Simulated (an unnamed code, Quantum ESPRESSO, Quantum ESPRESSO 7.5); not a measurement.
# Work function of Li(100), 7 layers

Wanted: work functions and the surface dipole of Li(100), 7 layers at several levels.

Calculated with Quantum ESPRESSO 7.5; plane-wave DFT, PBE, GBRV ultrasoft pseudopotentials (geometry and cross-check by the unnamed code with PAW datasets; geometry under PBE).

**Measured values to reproduce.**

“Anisotropic work function of elemental crystals” (2019, arxiv:1902.07811) quotes from earlier work for Li (polycrystalline sample, no single face): work function, loosely compared (polycrystalline sample, no single face) 2.93 eV.

Report form: the programs' logs are mostly left out.

## (1) The starting structure

The cell holds 7 atoms: 7 Li. Cell: a = 3.490 Å, b = 3.490 Å, c = 26.470 Å, α = 90.0°, β = 90.0°, γ = 90.0°. It derives from Li. Vacuum lies along c.

## (2) Geometry from the unnamed code

The geometry comes first, from a plane-wave PAW code, so that the later runs on this slab share one structure.

input.yaml reads:

```yaml
crystal:
  lattice:
    - [3.49, 0.0, 0.0]
    - [0.0, 3.49, 0.0]
    - [0.0, 0.0, 26.47]
  atoms:
    - { symbol: Li, position: [0.0, 0.0, 0.3022289384] }
    - { symbol: Li, position: [0.5, 0.5, 0.3681526256] }
    - { symbol: Li, position: [0.0, 0.0, 0.4340763128] }
    - { symbol: Li, position: [0.5, 0.5, 0.5] }
    - { symbol: Li, position: [0.0, 0.0, 0.5659236872] }
    - { symbol: Li, position: [0.5, 0.5, 0.6318473744] }
    - { symbol: Li, position: [0.0, 0.0, 0.6977710616] }
kpoints:
  mp_grid: { grid: [8, 8, 1] }
hamiltonian:
  xc: pbe
scf:
  occupations: { method: fermi_dirac, width: 0.1 }
  convergence: { dr2_threshold: 1.0e-08 }
efield:
  axis: 3
  dipole_correction: true
  ramp_position: 0.97
  ramp_width: 0.04
relax:
  f_tol: 0.01
  constraints: [{ sites: [2, 3, 4] }]
output:
  write_potential: true
  write_density: true
  volumetric_format: npy
```

On the command line:

```console
$ dft run input.yaml --threads 2 --pin off --max-ram 4096MiB --backend cpu --events-out ev --progress --plain --runs-dir out
```

It took 44 s on 2 threads of Arm Neoverse N1, shared host; peak memory 0.41 GiB.

Relaxation path:

| step | energy less that of the first step (eV) | largest force component (eV/Å) |
| --- | --- | --- |
| 1 | 0.0000 | 0.0679 |
| 2 | -0.0057 | 0.0156 |
| 3 | -0.0065 | 0.0081 |
| 4 | -0.0067 | 0.0003 |

The atoms that moved most (Å):

| atom | dx | dy | dz | length |
| --- | --- | --- | --- | --- |
| Li2 | 0.000 | 0.000 | 0.111 | 0.111 |
| Li6 | 0.000 | 0.000 | -0.111 | 0.111 |
| Li7 | 0.000 | 0.000 | -0.103 | 0.103 |
| Li1 | 0.000 | 0.000 | 0.103 | 0.103 |

 Held were the atoms numbered 3, 4 and 5; the forces quoted are those on the free ones.

This step gave:

| Quantity | Value |
| --- | --- |
| free energy | -1432.1620 eV |
| energy at zero smearing | -1432.1015 eV |
| smearing term TS | 0.1209 eV |
| Fermi energy | -1.119 eV |
| symmetry operations | 8 |
| work function of the upper face | 3.014 eV |
| work function of the lower face | 3.014 eV |
| dipole along the normal | 7.22e-6 e·Å |

## (3) Ground state

The work function is the vacuum level less the Fermi level, so the run needs a vacuum wide enough for a flat potential.

Level of this step: plane-wave DFT, PBE, GBRV ultrasoft pseudopotentials (Quantum ESPRESSO 7.5).

scf.in reads:

```
&control
  prefix = 'scf'
  outdir = './out'
  pseudo_dir = './pseudo'
  calculation = 'scf'
  tprnfor = .true.
/
&system
  ibrav = 0
  nat = 7
  ntyp = 1
  ecutwfc = 40
  ecutrho = 200
  occupations = 'smearing'
  smearing = 'mv'
  degauss = 0.02
/
&electrons
  conv_thr = 1e-07
  mixing_beta = 0.4
  electron_maxstep = 120
  mixing_mode = 'local-TF'
/
ATOMIC_SPECIES
  Li  6.9400  li_pbe_v1.4.uspp.F.UPF
CELL_PARAMETERS angstrom
  3.49000000000000 0.00000000000000 0.00000000000000
  0.00000000000000 3.49000000000000 0.00000000000000
  0.00000000000000 0.00000000000000 26.47000000000000
ATOMIC_POSITIONS crystal
  Li  0.000000000000 0.000000000000 0.306102477872
  Li  0.500000000000 0.500000000000 0.372340348555
  Li  0.000000000000 0.000000000000 0.434076312800
  Li  0.500000000000 0.500000000000 0.500000000000
  Li  0.000000000000 0.000000000000 0.565923687200
  Li  0.500000000000 0.500000000000 0.627659657705
  Li  0.000000000000 0.000000000000 0.693897510521
K_POINTS automatic
  8 8 1 0 0 0
```

On the command line:

```console
$ OMP_NUM_THREADS=1 mpirun -n 2 pw.x -nk 2 -in scf.in > scf.out
```

This step gave:

| Property | Result |
| --- | --- |
| free energy | -1377.6180 eV |
| Fermi energy | -1.129 eV |

The run needed 14 iterations to bring the estimated error under 1e-07 Ry; the largest force on any atom, held or free, is 0.01 eV/Å.

## (4) Electrostatic potential

plot_num = 11 writes the bare and Hartree potential. It leaves out exchange and correlation, which fade slowly, so it flattens close to the surface.

pot.in reads:

```
&inputpp
  prefix = 'scf'
  outdir = './out'
  filplot = 'pot.dat'
  plot_num = 11
/
```

On the command line:

```console
$ OMP_NUM_THREADS=1 mpirun -n 2 pp.x -in pot.in > pot.out
```

Numbers from this step:

```
work function of the upper face                                       : 2.978 eV
slope of the potential above                                          : 0.001104 eV/Å
upper vacuum line continued to the top atoms, over the Fermi level    : 2.972 eV
work function of the lower face                                       : 2.978 eV
slope of the potential below                                          : -7.80e-4 eV/Å
lower vacuum line continued to the bottom atoms, over the Fermi level : 2.974 eV
```

The potential energy, planar mean oscillates, so the rows of the table below give means over windows of 1.65 Å about each position, cut where the curve ends. Its maxima inside the range that stand out by 2 % of the span (Å: eV): 9.1: 0.661, 10.7: 0.356, 12.4: 0.669, 14.1: 0.669, 15.8: 0.356, 17.4: 0.661. Its minima: 8.1: -1.23, 9.9: -0.869, 11.4: -0.903, 13.3: -0.921, 15.1: -0.903, 16.6: -0.869, 18.4: -1.23.

Electrostatic potential energy of an electron; zero at the Fermi level. Table of potential energy, planar mean by z; means over each step:

z (Å), potential energy, planar mean (eV) and a bar from the least value:
```
     0.82       2.98 ##############################
     2.47       2.98 ##############################
     4.12       2.97 ##############################
     5.77       2.77 ############################
     7.42       0.46 #######
     9.07      -0.17 ##
    10.72      -0.35 
    12.37      -0.13 ##
    14.02      -0.14 ##
    15.67      -0.35 
    17.32      -0.16 ##
    18.97       0.31 ######
    20.62       2.74 ############################
    22.27       2.97 ##############################
    23.92       2.98 ##############################
    25.57       2.98 ##############################
```

Electrostatic potential energy in the ca plane at fractional y = 0.000, with atoms of Li within 0.2 Å of it. With pseudopotentials it is smooth inside the atoms' cores, unlike the true potential.

Ten even steps from '0' (-16 eV) to '9' (3 eV), each cell a mean:
```
51004799973002799986100489997200268999999999
75347899986446899998545789998644678999999999
88788999998888999999888899999887889999999999
99999999999999999999999999999999999999999999
99999999999999999999999999999999999999999999
98889999999889999999989999999988899999999999
86667999987667899998766899998766789999999999
63015899975114799987312689997411478999999999
50103799972111689985010379997100168999999999
```
Columns run along c (16.0 Å, from fractional 0.28 to 0.88 of the cell; values clipped at the 3rd and 97th percentile), rows up along a (3.5 Å). Atoms in or near the plane, at fractional coordinates: Li at (0.31, 0.00), Li at (0.43, 0.00), Li at (0.57, 0.00), Li at (0.69, 0.00).

The vacuum is flat to 1.1 meV/Å, so its level is well defined. Inside the slab the curve depends on the local part of the pseudopotentials; only the vacuum level has a meaning of its own.

## (5) Macroscopic average

A running mean over one period damps the atomic wiggles and leaves the mean of this pseudopotential's potential.

avg.in reads:

```
1
pot.dat
1.0
607
3
3.2975720875
```

On the command line:

```console
$ OMP_NUM_THREADS=1 average.x < avg.in > avg.out
```

Numbers from this step:

```
average.x's running mean inside the slab, on the run's own zero                  : -1.358 eV
mean potential by an exact Fourier window inside the slab, on the run's own zero : -1.357 eV
```

The potential energy (planar mean) oscillates, so the rows of the table below give means over windows of 1.7 Å about each position, cut where the curve ends. Its maxima inside the range that stand out by 2 % of the span (Å: eV): 9.0: 0.669, 10.7: 0.361, 12.4: 0.665, 14.1: 0.669, 15.8: 0.357, 17.5: 0.665. Its minima: 8.1: -1.23, 9.9: -0.866, 11.5: -0.908, 13.3: -0.930, 15.0: -0.906, 16.6: -0.870, 18.4: -1.23.

Electrostatic potential energy of an electron; zero at the Fermi level; window 1.7450 Å. Potential energy against z; means over each step:

| z (Å) | planar mean (eV) | running mean (eV) |
| --- | --- | --- |
| 0.85 | 2.98 | 2.98 |
| 2.55 | 2.98 | 2.98 |
| 4.25 | 2.97 | 2.96 |
| 5.95 | 2.69 | 2.58 |
| 7.65 | 0.0470 | 0.323 |
| 9.35 | -0.167 | -0.228 |
| 11.05 | -0.345 | -0.305 |
| 12.75 | -0.178 | -0.185 |
| 14.45 | -0.169 | -0.203 |
| 16.15 | -0.332 | -0.296 |
| 17.85 | -0.303 | -0.259 |
| 19.55 | 1.56 | 1.43 |
| 21.25 | 2.90 | 2.87 |
| 22.95 | 2.98 | 2.97 |
| 24.65 | 2.98 | 2.98 |
| 26.35 | 2.98 | 2.98 |

Where the running mean is not flat inside, average.x's window, rounded to the grid, doesn't match the spacings there.

## (6) Valence density

plot_num = 0 writes the valence density.

rho.in reads:

```
&inputpp
  prefix = 'scf'
  outdir = './out'
  filplot = 'rho.dat'
  plot_num = 0
/
```

On the command line:

```console
$ OMP_NUM_THREADS=1 mpirun -n 2 pp.x -in rho.in > rho.out
```

This step gave:

* electrons by integration: 21.00 e

The valence density, planar mean oscillates, so the rows of the table below give means over windows of 1.71 Å about each position, cut where the curve ends. Its maxima inside the range that stand out by 2 % of the span (Å: e/Å³): 8.1: 0.374, 9.9: 0.382, 11.5: 0.378, 13.3: 0.365, 14.9: 0.378, 16.6: 0.382, 18.4: 0.374. Its minima: 8.9: 0.0536, 10.7: 0.0534, 12.4: 0.0513, 14.1: 0.0513, 15.8: 0.0534, 17.5: 0.0536.

Mean over planes. Valence density, planar mean against z; means over each step:

| z (Å) | valence density, planar mean (e/Å³) |
| --- | --- |
| 2.56 | 1.0e-5 |
| 4.28 | 2.6e-4 |
| 5.98 | 0.00484 |
| 7.70 | 0.123 |
| 9.41 | 0.145 |
| 11.12 | 0.146 |
| 12.82 | 0.142 |
| 14.54 | 0.144 |
| 16.25 | 0.147 |
| 17.96 | 0.139 |
| 19.66 | 0.0162 |
| 21.38 | 0.00114 |
| 23.09 | 4.9e-5 |
| 24.79 | 1.9e-6 |

Valence density in the ca plane at fractional y = 0.000, with atoms of Li within 0.2 Å of it. It is the smooth field of the valence electrons, not physical close to the nuclei.

Ten steps, logarithmic in the rise over the least value, from '0' (0 e/Å³) to '9' (11 e/Å³), each cell a mean:
```
04762000002773000001476100000277200000000000
01211000001221000000121000000122000000000000
00000000000000000000000000000000000000000000
00000000000000000000000000000000000000000000
00000000000000000000000000000000000000000000
00000000000000000000000000000000000000000000
00110000000110000000011000000010000000000000
02541000001552000000254100000155100000000000
06983100014994000001598211000399300000000000
```
Columns run along c (16.0 Å, from fractional 0.28 to 0.88 of the cell), rows up along a (3.5 Å). Atoms in or near the plane, at fractional coordinates: Li at (0.31, 0.00), Li at (0.43, 0.00), Li at (0.57, 0.00), Li at (0.69, 0.00).

The density integrates to 21.000 electrons, as the 21 of the input ask.

## (7) Projected density of states

Projections on atomic orbitals tell which layers and orbitals hold the states near the zero of energy.

pdos.in reads:

```
&projwfc
  prefix = 'scf'
  outdir = './out'
  filpdos = 'pdos'
  Emin = -9.129
  Emax = 2.871
  DeltaE = 0.1
  ngauss = 0
  degauss = 0.01
/
```

On the command line:

```console
$ OMP_NUM_THREADS=1 mpirun -n 2 projwfc.x -in pdos.in > pdos.out
```

This step gave:

```
spilling of the projection : 5.00e-4
```

Projected DOS an atom over height of the atomic layer and energy from the Fermi level. Columns are the atomic layers from the bottom up.

Ten even steps from '_' (0.00 states/eV) to '@' (0.86 states/eV), each cell a mean:
```
##==------==##
@@%%%%%%%%%%@@
**++++++++++**
======--======
==++==++==++==
--==--==--==--
--==------==--
::----------::
..::::..::::..
..::::::::::..
__..........__
______________
______________
______________
______________
______________
______________
______________
______________
______________
______________
______________
```
Columns: height of the atomic layer (Å) from 8.10 to 18.4; rows upwards: energy from the Fermi level (eV) from -8.00 to 1.10.

The atomic orbitals miss 0.1 % of the occupied states; for empty states the projections can miss much more.

## (8) SCF with pw.x: open boundaries by the effective screening medium

Open boundaries by another road: assume_isolated = 'esm' with bc1, the slab centred on z = 0.

esm.in reads:

```
&control
  prefix = 'esm'
  outdir = './out'
  pseudo_dir = './pseudo'
  calculation = 'scf'
  tprnfor = .true.
/
&system
  ibrav = 0
  nat = 7
  ntyp = 1
  ecutwfc = 40
  ecutrho = 200
  occupations = 'smearing'
  smearing = 'mv'
  degauss = 0.02
  assume_isolated = 'esm'
  esm_bc = 'bc1'
/
&electrons
  conv_thr = 1e-07
  mixing_beta = 0.4
  electron_maxstep = 120
  mixing_mode = 'local-TF'
/
ATOMIC_SPECIES
  Li  6.9400  li_pbe_v1.4.uspp.F.UPF
CELL_PARAMETERS angstrom
  3.49000000000000 0.00000000000000 0.00000000000000
  0.00000000000000 3.49000000000000 0.00000000000000
  0.00000000000000 0.00000000000000 26.47000000000000
ATOMIC_POSITIONS crystal
  Li  0.000000000000 0.000000000000 -0.193897516325
  Li  0.500000000000 0.500000000000 -0.127659645641
  Li  0.000000000000 0.000000000000 -0.065923681396
  Li  0.500000000000 0.500000000000 0.000000005804
  Li  0.000000000000 0.000000000000 0.065923693004
  Li  0.500000000000 0.500000000000 0.127659663508
  Li  0.000000000000 0.000000000000 0.193897516325
K_POINTS automatic
  8 8 1 0 0 0
```

On the command line:

```console
$ OMP_NUM_THREADS=1 mpirun -n 2 pw.x -nk 2 -in esm.in > esm.out
```

Numbers from this step:

| Property | Result |
| --- | --- |
| Fermi energy | -2.979 eV |
| vacuum line at the lower end of the cell, over the Fermi level | 2.979 eV |
| vacuum line at the upper end of the cell, over the Fermi level | 2.979 eV |

The potential energy, planar mean oscillates, so the rows of the table below give means over windows of 1.65 Å about each position, cut where the curve ends. Its maxima inside the range that stand out by 2 % of the span (Å: eV): -4.2: 0.672, -2.6: 0.363, -0.8: 0.661, 0.8: 0.661, 2.6: 0.363, 4.2: 0.672. Its minima: -5.2: -1.23, -3.3: -0.862, -1.8: -0.902, 0.0: -0.926, 1.8: -0.902, 3.3: -0.862, 5.2: -1.23.

Electrostatic potential energy of an electron; zero at the Fermi level. The potential energy, planar mean by z; means over each step:

| z (Å) | potential energy, planar mean (eV) |
| --- | --- |
| -12.36 | 2.98 |
| -10.71 | 2.98 |
| -9.05 | 2.97 |
| -7.40 | 2.75 |
| -5.75 | 0.345 |
| -4.10 | -0.153 |
| -2.45 | -0.350 |
| -0.80 | -0.132 |
| 0.85 | -0.130 |
| 2.50 | -0.350 |
| 4.15 | -0.159 |
| 5.80 | 0.428 |
| 7.45 | 2.77 |
| 9.10 | 2.97 |
| 10.75 | 2.98 |
| 12.40 | 2.98 |

The vacuum levels are read from the outermost 0.7 Å of the cell on either side.

The run needed 15 iterations to bring the estimated error under 1e-07 Ry; the largest force on any atom, held or free, is 0.01 eV/Å.

The upper level is 2.979 eV against 2.978 eV from the periodic run.

## (9) Self-consistent run: LDA, PseudoDojo norm-conserving

The geometry stays; functional or pseudopotentials change.

Level of this step: plane-wave DFT, LDA, PseudoDojo norm-conserving pseudopotentials (Quantum ESPRESSO 7.5).

dojo-lda.in reads:

```
&control
  prefix = 'dojo-lda'
  outdir = './out'
  pseudo_dir = './pseudo'
  calculation = 'scf'
  tprnfor = .true.
/
&system
  ibrav = 0
  nat = 7
  ntyp = 1
  ecutwfc = 66
  ecutrho = 264
  occupations = 'smearing'
  smearing = 'mv'
  degauss = 0.02
/
&electrons
  conv_thr = 1e-07
  mixing_beta = 0.4
  electron_maxstep = 120
  mixing_mode = 'local-TF'
/
ATOMIC_SPECIES
  Li  6.9400  Li.dojo-sr-lda-0.4.1-standard.upf
CELL_PARAMETERS angstrom
  3.49000000000000 0.00000000000000 0.00000000000000
  0.00000000000000 3.49000000000000 0.00000000000000
  0.00000000000000 0.00000000000000 26.47000000000000
ATOMIC_POSITIONS crystal
  Li  0.000000000000 0.000000000000 0.306102477872
  Li  0.500000000000 0.500000000000 0.372340348555
  Li  0.000000000000 0.000000000000 0.434076312800
  Li  0.500000000000 0.500000000000 0.500000000000
  Li  0.000000000000 0.000000000000 0.565923687200
  Li  0.500000000000 0.500000000000 0.627659657705
  Li  0.000000000000 0.000000000000 0.693897510521
K_POINTS automatic
  8 8 1 0 0 0
```

On the command line:

```console
$ OMP_NUM_THREADS=1 mpirun -n 2 pw.x -nk 2 -in dojo-lda.in > dojo-lda.out
```

This step gave:

* free energy: -1354.6228 eV
* Fermi energy: -1.213 eV

## (10) Electrostatic potential

dojo-lda.pot.in reads:

```
&inputpp
  prefix = 'dojo-lda'
  outdir = './out'
  filplot = 'dojo-lda.pot.dat'
  plot_num = 11
/
```

On the command line:

```console
$ OMP_NUM_THREADS=1 mpirun -n 2 pp.x -in dojo-lda.pot.in > dojo-lda.pot.out
```

Read from the output:

| Item | Value |
| --- | --- |
| work function of the upper face | 3.057 eV |
| slope of the potential above | 0.001095 eV/Å |
| upper vacuum line continued to the top atoms, over the Fermi level | 3.051 eV |
| work function of the lower face | 3.057 eV |
| slope of the potential below | -7.65e-4 eV/Å |
| lower vacuum line continued to the bottom atoms, over the Fermi level | 3.053 eV |

The upper face goes from 2.978 eV (PBE, GBRV) to 3.057 eV, a change of +0.079 eV.

## (11) Ground state: vdW-DF-cx, GBRV ultrasoft

Level of this step: plane-wave DFT, vdW-DF-cx, GBRV ultrasoft pseudopotentials made under PBE (Quantum ESPRESSO 7.5). input_dft overrides the functional of the files.

gbrv-vdw-df-cx.in, as its differences from the input of step 9:

```diff
@@ -1,3 +1,3 @@
 &control
-  prefix = 'dojo-lda'
+  prefix = 'gbrv-vdw-df-cx'
   outdir = './out'
@@ -11,4 +11,5 @@
   ntyp = 1
-  ecutwfc = 66
-  ecutrho = 264
+  ecutwfc = 40
+  ecutrho = 200
+  input_dft = 'vdw-df-cx'
   occupations = 'smearing'
@@ -24,3 +25,3 @@
 ATOMIC_SPECIES
-  Li  6.9400  Li.dojo-sr-lda-0.4.1-standard.upf
+  Li  6.9400  li_pbe_v1.4.uspp.F.UPF
 CELL_PARAMETERS angstrom
```

On the command line:

```console
$ OMP_NUM_THREADS=1 mpirun -n 2 pw.x -nk 2 -in gbrv-vdw-df-cx.in > gbrv-vdw-df-cx.out
```

This step gave:

| Property | Result |
| --- | --- |
| free energy | -1376.5747 eV |
| Fermi energy | -1.116 eV |

(Continued in part 2 of 2.)

[Logs are printed without paths, hosts, clocks, repeated set-up lines and the standing remarks that a program may print on its own settings, such as how far it seeks lower states.]

[Hosts, paths, dates, database ids (printed as entryN), source tags and the programs' standing remarks are cut or masked in the printed files.]

[Maps of the electrostatic potential energy from the unnamed code leave out the sawtooth potential of an applied field or a dipole correction, so their vacuum need not be flat; planar profiles and work functions include it.]
